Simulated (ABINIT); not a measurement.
**A GW chain in ABINIT: TePb (Fm-3m)**

How does a plane-wave GW calculation on TePb (Fm-3m) run from the first input to the gap?

Calculated with ABINIT 10.8.3; LDA and many-body steps on it, plane waves.

**Experimental background.**

- Gap 0.19 eV: direct gap at L; earlier experiment (Expt. column of Table 1); 4 K; bulk crystal (literature value) (quoted in “Electronic band structure of epitaxial PbTe (111) thin films observed by angle-resolved photoemission spectroscopy”, 2017, arxiv:1704.07516).

- Gap 0.32 eV: direct gap at L; earlier experiment (Expt. column of Table 1); 300 K; bulk crystal (literature value) (quoted in “Electronic band structure of epitaxial PbTe (111) thin films observed by angle-resolved photoemission spectroscopy”, 2017, arxiv:1704.07516).

- Gap 0.37 eV: thermally activated gap from Seebeck maximum; Seebeck coefficient maximum; bulk crystal (Bridgman-grown p-type crystal, maximum near 450-500 K) (“Site-Specific Contributions to the Band Inversion in a Topological Crystalline Insulator”, 2015, arxiv:1506.06328).

### 1. The structure

The structure is cubic, space group Fm-3m (No. 225). Conventional cell: a = 6.462 Å, b = 6.462 Å, c = 6.462 Å, α = 90.00°, β = 90.00°, γ = 90.00°. Nearest to Te lie 6 Pb at 3.23 Å. Nearest to Pb lie 6 Te at 3.23 Å. Farther neighbours and most contacts between anions are not listed.

The cell and positions come from the Crystallography Open Database and are kept as given unless a step says otherwise. Spin-orbit coupling is left out unless a step names it.

### 2. Ground state

This step: ABINIT 10.8.3; DFT, LDA, plane waves, norm-conserving pseudopotentials.

The ground-state density comes first.

run.abi reads:

```
acell 3*1.0 Angstrom
rprim 
  0.000000000000 3.231000000000 3.231000000000
  3.231000000000 -0.000000000000 3.231000000000
  3.231000000000 3.231000000000 -0.000000000000
ntypat 2
znucl 52 82
natom 2
typat 1 2
xred 
  0.500000000000 0.500000000000 0.500000000000
  0.000000000000 0.000000000000 0.000000000000
pp_dirpath "pseudos"
pseudos "Te.upf, Pb.upf"
ecut 34
ngkpt 6 6 6
nshiftk 1
shiftk 0 0 0
kptopt 1
chksymbreak 0
nband 20
occopt 1
tolvrs 1e-10
nstep 60
prtwf 0
optforces 0
optstress 0
indata_prefix "in"
outdata_prefix "out"
tmpdata_prefix "tmp"
```

Run with:

```bash
$ OMP_NUM_THREADS=1 mpirun -n 4 abinit run.abi > log
```

Numbers of over 12 decimals in the logs are rounded to 6 here.

Output:

```text
.Version 10.8.3 of ABINIT. v10.8.2 released Aug 2026.

 Symmetries : space group Fm -3 m (#225); Bravais cF (face-center cubic)
================================================================================
 Values of the parameters that define the memory need of the present run
     intxc =       0    ionmov =       0      iscf =       7    lmnmax =       6
     lnmax =       6     mgfft =      48  mpssoang =       3    mqgrid =    3001
     natom =       2  nloc_mem =       1    nspden =       1   nspinor =       1
    nsppol =       1      nsym =      48    n1xccc =    2501    ntypat =       2
    occopt =       1   xclevel =       1
-    mband =          20        mffmem =           1         mkmem =           4
       mpw =        4333          nfft =      110592          nkpt =          16
================================================================================
  Rough estimation (10% accuracy) of disk space for files :
================================================================================

--------------------------------------------------------------------------------
------------- Echo of variables that govern the present computation ------------
--------------------------------------------------------------------------------
 -outvars: echo values of preprocessed input variables --------
            acell      1.8897261259E+00  1.8897261259E+00  1.8897261259E+00 Bohr

      chksymbreak           0
             ecut      3.40000000E+01 Hartree
-          fftalg         312

              ixc       -1012
              kpt      0.00000000E+00  0.00000000E+00  0.00000000E+00
                       1.66666667E-01  0.00000000E+00  0.00000000E+00
                       3.33333333E-01  0.00000000E+00  0.00000000E+00
                       5.00000000E-01  0.00000000E+00  0.00000000E+00
                       1.66666667E-01  1.66666667E-01  0.00000000E+00
                       3.33333333E-01  1.66666667E-01  0.00000000E+00
                       5.00000000E-01  1.66666667E-01  0.00000000E+00
                      -3.33333333E-01  1.66666667E-01  0.00000000E+00
                      -1.66666667E-01  1.66666667E-01  0.00000000E+00
   [... 5 further rows ...]
                      -3.33333333E-01  3.33333333E-01  1.66666667E-01
                      -3.33333333E-01  5.00000000E-01  1.66666667E-01
         kptrlatt        6    0    0      0    6    0      0    0    6
          kptrlen      5.18086259E+01
P           mkmem           4
            natom           2
            nband          20
            ngfft          48      48      48
             nkpt          16
            nstep          60
             nsym          48
           ntypat           2
              occ      2.000000  2.000000  2.000000  2.000000  2.000000  2.000000
                       2.000000  2.000000  2.000000  2.000000  2.000000  2.000000
                       2.000000  2.000000  2.000000  0.000000  0.000000  0.000000
                       0.000000  0.000000
        optforces           0
        optstress           0
            prtwf           0
            rprim      0.0000000000E+00  3.2310000000E+00  3.2310000000E+00
[...]
spgroup         225

           tolvrs      1.00000000E-10

             xred      5.0000000000E-01  5.0000000000E-01  5.0000000000E-01
[...]
znucl       52.00000   82.00000

================================================================================

 chkinp: Checking input parameters for consistency.

================================================================================
== DATASET  1 ==================================================================
-   mpi_nproc: 4, omp_nthreads: 1 (-1 if OMP is not activated)

--- !DatasetInfo
iteration_state: {dtset: 1, }
dimensions: {natom: 2, nkpt: 16, mband: 20, nsppol: 1, nspinor: 1, nspden: 1, mpw: 4333, }
cutoff_energies: {ecut:  34.0, pawecutdg:  -1.0, }
electrons: {nelect:   3.00000000E+01, charge:   0.00000000E+00, occopt:   1.00000000E+00, tsmear:   1.00000000E-02, }

 Real(R)+Recip(G) space primitive vectors, cartesian coordinates (Bohr,Bohr^-1):
 R(1)=  0.0000000  6.1057051  6.1057051  G(1)= -0.0818906  0.0818906  0.0818906
 R(2)=  6.1057051  0.0000000  6.1057051  G(2)=  0.0818906 -0.0818906  0.0818906
 R(3)=  6.1057051  6.1057051  0.0000000  G(3)=  0.0818906  0.0818906 -0.0818906
 Unit cell volume ucvol=  4.5523692E+02 bohr^3
 Angles (23,13,12)=  6.00000000E+01  6.00000000E+01  6.00000000E+01 degrees

 getcut: wavevector=  0.0000  0.0000  0.0000  ngfft=  48  48  48
         ecut(hartree)=     34.000   => boxcut(ratio)=   2.11780

--- Pseudopotential description ------------------------------------------------
- Te Generated using ONCVPSP code by D. R. Hamann
- 52.00000  16.00000  180309                  znucl, zion, pspdat
12 -1012 2 -1 1278                            pspcod,pspxc,lmax,lloc,mmax
     nproj     2     2     2
  pspatm : epsatm=   36.15519577
         --- l  ekb(1:nproj) -->
[...]
pspatm: atomic psp has been read  and splines computed

- Pb Generated using ONCVPSP code by D. R. Hamann
- 82.00000  14.00000  180309                  znucl, zion, pspdat
12 -1012 2 -1 1638                            pspcod,pspxc,lmax,lloc,mmax
     nproj     2     2     2
  pspatm : epsatm=   44.14136491
         --- l  ekb(1:nproj) -->
[...]
2   -3.250355   -0.847110
 pspatm: atomic psp has been read  and splines computed

   2.40889682E+03                                ecore*ucvol(ha*bohr**3)
--------------------------------------------------------------------------------

_setup2: Arith. and geom. avg. npw (full set) are    4307.875    4307.850

================================================================================

--- !BeginCycle
iteration_state: {dtset: 1, }
solver: {iscf: 7, nstep: 60, nline: 4, wfoptalg: 0, }
tolerances: {tolvrs: 1.00E-10, }

     iter   Etot(hartree)      deltaE(h)  residm     vres2
 ETOT  1  -174.69575407301    -1.747E+02 4.085E-01 7.275E+01
 ETOT  2  -174.91703735280    -2.213E-01 2.739E-03 1.451E+01
 ETOT  3  -174.91927207990    -2.235E-03 3.351E-03 5.119E-01
 ETOT  4  -174.91934180102    -6.972E-05 6.397E-04 3.907E-03
 ETOT  5  -174.91934204703    -2.460E-07 5.955E-04 1.558E-04
 ETOT  6  -174.91934206674    -1.971E-08 1.071E-04 2.534E-05
 ETOT  7  -174.91934206977    -3.031E-09 1.887E-04 9.771E-08
 ETOT  8  -174.91934206979    -1.535E-11 1.336E-04 2.354E-09
 ETOT  9  -174.91934206979    -3.809E-12 2.259E-04 4.008E-10
 ETOT 10  -174.91934206978     1.336E-11 1.388E-04 2.979E-13

 At SCF step   10       vres2   =  2.98E-13 < tolvrs=  1.00E-10 =>converged.

--- !ResultsGS
iteration_state: {dtset: 1, }
comment   : Summary of ground state results
lattice_vectors:
- [  0.0000000,   6.1057051,   6.1057051, ]
- [  6.1057051,  -0.0000000,   6.1057051, ]
- [  6.1057051,   6.1057051,  -0.0000000, ]
lattice_lengths: [   8.63477,    8.63477,    8.63477, ]
lattice_angles: [ 60.000,  60.000,  60.000, ] # degrees, (23, 13, 12)
lattice_volume:   4.5523692E+02
convergence: {deltae:  1.336E-11, res2:  2.979E-13, residm:  1.388E-04, diffor:  0.000E+00, }
etotal    :  -1.74919342E+02
entropy   :   0.00000000E+00
fermie    :   1.42413081E-01
cartesian_stress_tensor: null
pressure_GPa: null
xred      :
- [  5.0000E-01,   5.0000E-01,   5.0000E-01, Te]
- [  0.0000E+00,   0.0000E+00,   0.0000E+00, Pb]
cartesian_forces: null
force_length_stats: {min: null, max: null, mean: null, }

 Integrated electronic density in atomic spheres:
 ------------------------------------------------
 Atom  Sphere_radius  Integrated_density
    1        2.00000         11.96823042
    2        2.00000         10.05651867
================================================================================

 ----iterations are completed or convergence reached----

 Mean square residual over all n,k,spin=   53.096E-08; max=  13.878E-05
 reduced coordinates (array xred) for    2 atoms
       0.500000000000      0.500000000000      0.500000000000
       0.000000000000      0.000000000000      0.000000000000
 rms dE/dt=  0.0000E+00; max dE/dt=  0.0000E+00; dE/dt below (all hartree)
    1       0.000000000000      0.000000000000      0.000000000000
    2       0.000000000000      0.000000000000      0.000000000000

 cartesian coordinates (angstrom) at end:
    1      3.231000     3.231000     3.231000
    2      0.000000     0.000000     0.000000
 length scales=  1.889726125908  1.889726125908  1.889726125908 bohr
              =  1.000000000000  1.000000000000  1.000000000000 angstroms
 prteigrs : about to open file out_EIG
 Fermi (or HOMO) energy (hartree) =   0.14241   Average Vxc (hartree)=  -0.37031
 Eigenvalues (hartree) for nkpt=  16  k points:
 kpt#   1, nband= 20, wtk=  0.00463, kpt=  0.0000  0.0000  0.0000 (reduced coord)
  -1.18283   -1.18283   -1.18262   -1.18262   -1.18262   -0.46734   -0.46734   -0.46689
  -0.46689   -0.46689   -0.30080   -0.06840    0.09444    0.09444    0.09444    0.29069
   0.29069    0.29069    0.35823    0.35823
 prteigrs : prtvol=0 or 1, do not print more k-points.

--- !EnergyTerms
iteration_state     : {dtset: 1, }
comment             : Components of total free energy in Hartree
kinetic             :  9.11945195200957E+01
hartree             :  4.08767377920935E+01
xc                  : -4.39967014451963E+01
Ewald energy        : -1.04842845445474E+02
psp_core            :  5.29152346916194E+00
local_psp           : -1.20342564182599E+02
non_local_psp       : -4.31000117778626E+01
total_energy        : -1.74919342069781E+02
total_energy_eV     : -4.75979777895368E+03
band_energy         : -1.68688552389762E+01

== END DATASET(S) ==============================================================
================================================================================

 -outvars: echo values of variables after computation  --------
           etotal     -1.7491934207E+02
            nband          20
             nkpt          16
          spgroup         225
 [... the other variables as echoed above ...]

 Calculation completed.
```

Elapsed: 30 s, on 4 MPI ranks of Intel Xeon at 2.80GHz (Skylake/Cascade Lake), shared host; peak memory 0.37 GiB.

This step gave:

```
total energy               : -4759.7978 eV
gap                        : 0.6555 eV
k of the valence top       : 0.5, 0, 0
k of the conduction bottom : 0.5, 0, 0
least direct gap           : 0.6555 eV
```

The gap is direct, at (0.500, 0.000, 0.000).

(Continued in part 2 of 3.)

[Paths, hosts, dates, memory and timing lines, banners, echoed tables and standing remarks are left out of the program output.]

[Logs are printed without paths, hosts, clocks, repeated set-up lines and the standing remarks that a program may print on its own settings, such as how far it seeks lower states.]

[Runs of the session that timed out or met a known fault of the program may be left out.]

[Hosts, paths, dates, database ids (printed as entryN), source tags and the programs' standing remarks are cut or masked in the printed files.]

[G0W0 gaps are taken among the corrected bands and points alone; a level outside them can change the order at an edge.]

[Where the unnamed code stands beside ABINIT at settings called matched, ABINIT's density can come from a denser mesh and the files from another edition; pairs whose starting gaps differed by over 0.03 eV were left out, so agreement reads better than it is.]
